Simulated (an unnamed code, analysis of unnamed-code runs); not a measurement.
# SrMgF4 (Cmc2_1): the host for defect calculations

Aim: the runs on the perfect crystal SrMgF4 (Cmc2_1) that a defect calculation needs first.

Program: the unnamed code. Level of theory: plane-wave PAW DFT, PBEsol; relaxation of the host's cell and atoms, in the first sound run; inputs show where later runs differ. Results are calculated unless marked as measured.

This is a report of a sequence of runs, with most program output left out.

## (1) The starting structure

The structure is orthorhombic, space group Cmc2_1 (No. 36). Conventional cell: a = 3.994 Å, b = 14.605 Å, c = 5.687 Å, α = 90.00°, β = 90.00°, γ = 90.00°. Nearest to Sr lie 9 F at 2.48 to 2.96 Å. Nearest to Mg lie 6 F at 1.97 to 2.04 Å. Nearest to F lie 1 Mg at 1.98 Å and 3 Sr at 2.50 to 2.96 Å. F has 2 Mg at 1.97 to 2.04 Å and 2 Sr at 2.77 Å nearest. Nearest to F lie 1 Mg at 2.04 Å and 3 Sr at 2.48 to 2.55 Å. Nearest to F lie 2 Mg at 2.00 Å and 1 Sr at 2.68 Å. Farther neighbours and most contacts between anions are not listed.

## (2) Host cell relaxation

Cell and atoms are relaxed together, until forces and stress fall under their thresholds.

Input file cell/input.yaml:

```yaml
crystal:
  lattice:
    - [1.996781, -7.302694, 0.0]
    - [1.996781, 7.302694, 0.0]
    - [0.0, 0.0, 5.68747]
  atoms:
    - { symbol: Sr, position: [0.342545, 0.657455, 0.044602] }
    - { symbol: Sr, position: [0.657455, 0.342545, 0.544602] }
    - { symbol: Mg, position: [0.915507, 0.084493, 0.59536] }
    - { symbol: Mg, position: [0.084493, 0.915507, 0.09536] }
    - { symbol: F, position: [0.838274, 0.161726, 0.310155] }
    - { symbol: F, position: [0.161726, 0.838274, 0.810155] }
    - { symbol: F, position: [0.03426, 0.96574, 0.430518] }
    - { symbol: F, position: [0.96574, 0.03426, 0.930518] }
    - { symbol: F, position: [0.798017, 0.201983, 0.789067] }
    - { symbol: F, position: [0.201983, 0.798017, 0.289067] }
    - { symbol: F, position: [0.416116, 0.583884, 0.613279] }
    - { symbol: F, position: [0.583884, 0.416116, 0.113279] }
basis:
  ecutwfc: 420
  xc_grid: 2
hamiltonian:
  xc: pbesol
kpoints:
  mp_grid: { grid: [7, 7, 5] }
scf:
  occupations: { method: fixed }
  max_iter: 100
relax:
  f_tol: 0.005
  max_steps: 60
  cell: {}
output:
  forces: true
  stress: true
checkpoint:
  write: "../cell.run"
  compress: false
  write_wavefunctions: false
  write_every: 100000
```

Launch:

```console
> dft run input.yaml --threads 12 --pin off --max-ram 56524MiB --backend cuda --events-out ev --progress --plain --runs-dir out --max-vram 78GiB
```

Elapsed: 6.2 s, on 1 × NVIDIA GB200 with 12 threads of Arm Neoverse V2, shared host; peak memory 1.1 GiB.

The steps of the relaxation:

```csv
step,energy less that of the first step (eV),largest force component (eV/Å),pressure (GPa),volume (Å³)
1,0.0000,0.1400,-3.28,165.87
3,-0.1013,0.0582,-0.20,159.99
5,-0.1033,0.0435,-0.01,160.04
7,-0.1036,0.0020,0.01,160.03
9,-0.0881,0.0028,0.01,159.50
10,-0.0862,0.0028,0.00,159.50
```

The log counts 2 steps on a newly chosen plane-wave basis, not all of them marked here; energy and pressure can jump at such steps.

```csv
"conventional cell, symmetrised",before,after,change
a (Å),3.994,3.930,-1.6 %
b (Å),14.605,14.482,-0.8 %
c (Å),5.687,5.605,-1.4 %
volume (Å³/atom),13.82,13.29,-3.8 %
```

The atoms that moved most (Å, as changes of fractional coordinates times the final cell):

```csv
atom,dx,dy,dz,length
F12,0.000,-0.028,0.036,0.046
F11,0.000,0.028,0.036,0.046
Sr1,0.000,0.034,-0.030,0.045
Sr2,0.000,-0.034,-0.030,0.045
F7,0.000,-0.014,0.018,0.023
F8,0.000,0.014,0.018,0.023
F6,0.000,0.005,-0.011,0.012
F5,0.000,-0.005,-0.011,0.012
```

This step gave:

| Quantity | Value |
| --- | --- |
| pressure | -0.002733 GPa |

The relaxation ends with a largest force component of 0.0028 eV/Å and a pressure of 0.00 GPa.

## (3) Dielectric tensors of the host

The response to a uniform electric field gives the electronic dielectric tensor.

This step: plane-wave PAW DFPT, PBEsol; dielectric tensors, Born charges and zone-centre modes of the host (unnamed code).

Input file eps/input.yaml:

```yaml
crystal:
  lattice:
    - [1.9647712072, -7.2409939701, 0.0]
    - [1.9647712072, 7.2409939701, 0.0]
    - [0.0, 0.0, 5.6054445531]
  atoms:
    - { symbol: Sr, position: [0.3402191375, 0.6597808625, 0.0392823079] }
    - { symbol: Sr, position: [0.6597808625, 0.3402191375, 0.5392823079] }
    - { symbol: Mg, position: [0.9160135903, 0.0839864097, 0.5949253748] }
    - { symbol: Mg, position: [0.0839864097, 0.9160135903, 0.0949253748] }
    - { symbol: F, position: [0.8386163867, 0.1613836133, 0.3081683211] }
    - { symbol: F, position: [0.1613836133, 0.8386163867, 0.8081683211] }
    - { symbol: F, position: [0.0352468827, 0.9647531173, 0.4336430175] }
    - { symbol: F, position: [0.9647531173, 0.0352468827, 0.9336430175] }
    - { symbol: F, position: [0.7978655077, 0.2021344923, 0.7872277711] }
    - { symbol: F, position: [0.2021344923, 0.7978655077, 0.2872277711] }
    - { symbol: F, position: [0.4141715549, 0.5858284451, 0.6197342076] }
    - { symbol: F, position: [0.5858284451, 0.4141715549, 0.1197342076] }
basis:
  ecutwfc: 420
hamiltonian:
  xc: pbesol
kpoints:
  mp_grid: { grid: [6, 6, 5] }
scf:
  occupations: { method: fixed }
  max_iter: 100
phonons:
  method: dfpt
  dielectric: true
  rigid_motions: translations
```

Elapsed: 20 s, on 1 × NVIDIA GB200 with 12 threads; peak memory 3.6 GiB; 2.1 min of CPU time.

Electronic dielectric tensor:

```
2.24 0.00 0.00
0.00 2.16 0.00
0.00 0.00 2.21
```

Static dielectric tensor:

```
 7.57  0.00  0.00
 0.00 17.43  0.00
 0.00  0.00  8.17
```

The principal values of the electronic dielectric tensor are 2.16, 2.21 and 2.24. The principal values of the static dielectric tensor are 7.57, 8.17 and 17.43.

## (4) Primitive cell on a dense mesh

A dense mesh gives the host's converged energy, against which the supercell's sampling is tested.

This step: plane-wave PAW DFT, PBEsol; single point of the host's primitive cell on a dense mesh (unnamed code).

dense/input.yaml, as its differences from eps/input.yaml of step 3:

```diff
@@ -20,2 +20,3 @@
   ecutwfc: 420
+  xc_grid: 2
 hamiltonian:
@@ -23,9 +24,5 @@
 kpoints:
-  mp_grid: { grid: [6, 6, 5] }
+  mp_grid: { grid: [7, 7, 5] }
 scf:
-  occupations: { method: fixed }
-  max_iter: 100
-phonons:
-  method: dfpt
-  dielectric: true
-  rigid_motions: translations
+  occupations: { method: fermi_dirac, width: 0.01 }
+  max_iter: 80
```

Run time: 1.1 s. Hardware: 1 × NVIDIA GB200 with 12 threads; peak memory 1.1 GiB.

## (5) Self-consistent run

This step: plane-wave PAW DFT, PBEsol; single point of the defect-free supercell, a test of its k-points (unnamed code).

System of this step: SrMgF4 (Cmc2_1). The cell holds 216 atoms: 36 Sr, 36 Mg and 144 F. Cell: a = 11.789 Å, b = 16.816 Å, c = 15.006 Å, α = 90.0°, β = 105.2°, γ = 90.0°.

Input file pristine.sampling/input.yaml:

```yaml
crystal:
  lattice:
    - [11.7886272435, 0.0, 0.0]
    - [0.0, 0.0, -16.8163336594]
    - [-3.9295424145, 14.4819879401, 0.0]
  atoms:
    - { symbol: Sr, position: [0.2199269542, 0.3202392307, 0.1597808625] }
    - { symbol: Sr, position: [0.1134063792, 0.153572564, 0.3402191375] }
    - { symbol: Mg, position: [0.0279954699, 0.1350248751, 0.0839864097] }
    - { symbol: Mg, position: [0.3053378634, 0.3016915417, 0.4160135903] }
    - { symbol: F, position: [0.0537945378, 0.2306105596, 0.1613836134] }
    - { symbol: F, position: [0.2795387956, 0.063943893, 0.3386163866] }
    - { symbol: F, position: [0.3215843724, 0.1887856608, 0.4647531172] }
    - { symbol: F, position: [0.0117489609, 0.0221189942, 0.0352468828] }
    - { symbol: F, position: [0.0673781641, 0.0709240763, 0.2021344924] }
    - { symbol: F, position: [0.2659551692, 0.237590743, 0.2978655077] }
    - { symbol: F, position: [0.1952761484, 0.1267552641, 0.0858284451] }
    - { symbol: F, position: [0.138057185, 0.2934219308, 0.4141715549] }
    - { symbol: Sr, position: [0.2199269542, 0.3202392307, 0.6597808625] }
    - { symbol: Sr, position: [0.1134063792, 0.153572564, 0.8402191375] }
    - { symbol: Mg, position: [0.0279954699, 0.1350248751, 0.5839864097] }
    - { symbol: Mg, position: [0.3053378634, 0.3016915417, 0.9160135903] }
    - { symbol: F, position: [0.0537945378, 0.2306105596, 0.6613836134] }
    - { symbol: F, position: [0.2795387956, 0.063943893, 0.8386163866] }
    - { symbol: F, position: [0.3215843724, 0.1887856608, 0.9647531172] }
    - { symbol: F, position: [0.0117489609, 0.0221189942, 0.5352468828] }
    - { symbol: F, position: [0.0673781641, 0.0709240763, 0.7021344924] }
    - { symbol: F, position: [0.2659551692, 0.237590743, 0.7978655077] }
    - { symbol: F, position: [0.1952761484, 0.1267552641, 0.5858284451] }
    - { symbol: F, position: [0.138057185, 0.2934219308, 0.9141715549] }
    - { symbol: Sr, position: [0.2199269542, 0.653572564, 0.1597808625] }
    - { symbol: Sr, position: [0.1134063792, 0.4869058974, 0.3402191375] }
    - { symbol: Mg, position: [0.0279954699, 0.4683582084, 0.0839864097] }
    - { symbol: Mg, position: [0.3053378634, 0.6350248751, 0.4160135903] }
    - { symbol: F, position: [0.0537945378, 0.563943893, 0.1613836134] }
    - { symbol: F, position: [0.2795387956, 0.3972772263, 0.3386163866] }
[... 180 atom lines left out ...]
    - { symbol: F, position: [0.9882510391, 0.8554523275, 0.9647531172] }
    - { symbol: F, position: [0.6784156276, 0.6887856608, 0.5352468828] }
    - { symbol: F, position: [0.7340448308, 0.737590743, 0.7021344924] }
    - { symbol: F, position: [0.9326218359, 0.9042574096, 0.7978655077] }
    - { symbol: F, position: [0.861942815, 0.7934219308, 0.5858284451] }
    - { symbol: F, position: [0.8047238516, 0.9600885975, 0.9141715549] }
basis:
  ecutwfc: 420
  xc_grid: 2
hamiltonian:
  xc: pbesol
kpoints:
  mp_grid: { grid: [1, 1, 1] }
scf:
  occupations: { method: fermi_dirac, width: 0.01 }
  max_iter: 80
```

The job ended after 1.9 s (1 × NVIDIA GB200 with 12 threads; peak memory 1.4 GiB; 3.9 s of CPU time).

This step gave:

| Quantity | Value |
| --- | --- |
| energy over dense mesh | -9.77e-6 eV/atom |

## (6) Defect free supercell relaxed from its symmetric sites

This cell, the one that will hold the defects, is built from the relaxed host. Its coarser k-points can move the atoms a little, so it is relaxed from the symmetric sites, as the reference for the test of stability.

This step: plane-wave PAW DFT, PBEsol; relaxation of the defect-free supercell from its symmetric sites (unnamed code).

pristine.symmetric/input.yaml, as its differences from pristine.sampling/input.yaml of step 5:

```diff
@@ -53 +53,12 @@
   max_iter: 80
+output:
+  forces: true
+relax:
+  f_tol: 0.01
+  max_steps: 60
+  escape_saddle: false
+checkpoint:
+  write: "../pristine.symmetric.run"
+  compress: false
+  write_wavefunctions: false
+  write_every: 100000
```

It took 2.6 s on 1 × NVIDIA GB200 with 12 threads; peak memory 1.5 GiB; 6.2 s of CPU time.

Hardly anything moved in the relaxation; the energy changed by under 0.2 meV an atom.

## (7) Defect free supercell relaxed from displaced atoms

This step: plane-wave PAW DFT, PBEsol; relaxation of the defect-free supercell from random displacements, a test of the host's stability (unnamed code).

pristine.rattled/input.yaml, as its differences from pristine.symmetric/input.yaml of step 6:

```diff
@@ -57,6 +57,6 @@
   f_tol: 0.01
-  max_steps: 60
-  escape_saddle: false
+  max_steps: 120
+  random_displacement: { amplitude: 0.08, seed: 57 }
 checkpoint:
-  write: "../pristine.symmetric.run"
+  write: "../pristine.rattled.run"
   compress: false
```

Run time: 7.8 s. Hardware: 1 × NVIDIA GB200 with 12 threads; peak memory 1.5 GiB; 20 s of CPU time.

Step by step:

```csv
step,energy less that of the first step (eV),largest force component (eV/Å)
1,0.0000,1.6655
3,-4.9509,0.0540
5,-4.9632,0.0042
6,-4.9632,0.0042
```

The atoms that moved most (Å, from the sites as typed, ahead of the random displacement, the mean shift of all atoms taken out):

```csv
atom,dx,dy,dz,length
F191,0.000,-0.016,0.006,0.017
F180,-0.001,0.014,0.008,0.016
F131,0.000,0.010,-0.012,0.016
F167,-0.001,0.012,-0.008,0.014
F23,0.000,-0.011,0.007,0.013
F20,-0.012,0.001,0.001,0.012
F60,-0.001,0.012,-0.003,0.012
F128,0.010,-0.002,-0.002,0.011
```

The relaxation ends 23 meV an atom lower than the displaced start, with a largest force component of 0.0042 eV/Å.

## (8) Outcome

```yaml
primitive_cell_vectors_lengths: 7.503, 7.503, 5.605 Å
electronic_dielectric_constant: principal values (2.16, 2.21, 2.24)
static_dielectric_constant: principal values (7.57, 8.17, 17.43)
gap_on_the_k_mesh_of_the_response_run_pbesol: 6.80 eV
supercell_relaxed_in_its_symmetry_less_the_displaced_and_relaxed_one: -0.001 eV
energy_an_atom_at_the_zone_centre_alone_less_that_on_the_dense_mesh: 0.000 eV
```

What this shows: Step 7: The energy fell by 4.963 eV from the randomly displaced start; against the sites as typed, F191 ends farthest off, by 0.02 Å, once the mean shift is taken out. The displaced cell ends within 0.01 eV of the symmetric one relaxed in its symmetry, so no lower structure shows in this supercell. The k-mesh can miss the band edges, so this gap is an upper bound at this level. All at zero temperature.

[Logs are printed without paths, hosts, clocks, repeated set-up lines and the standing remarks that a program may print on its own settings, such as how far it seeks lower states.]

[Hosts, paths, dates, database ids (printed as entryN), source tags and the programs' standing remarks are cut or masked in the printed files.]

[Runs of the host that timed out are not shown.]

[For some hosts the program warned that the k-mesh of the response run may be too coarse for force constants and the static dielectric constant; such warnings are not always shown.]
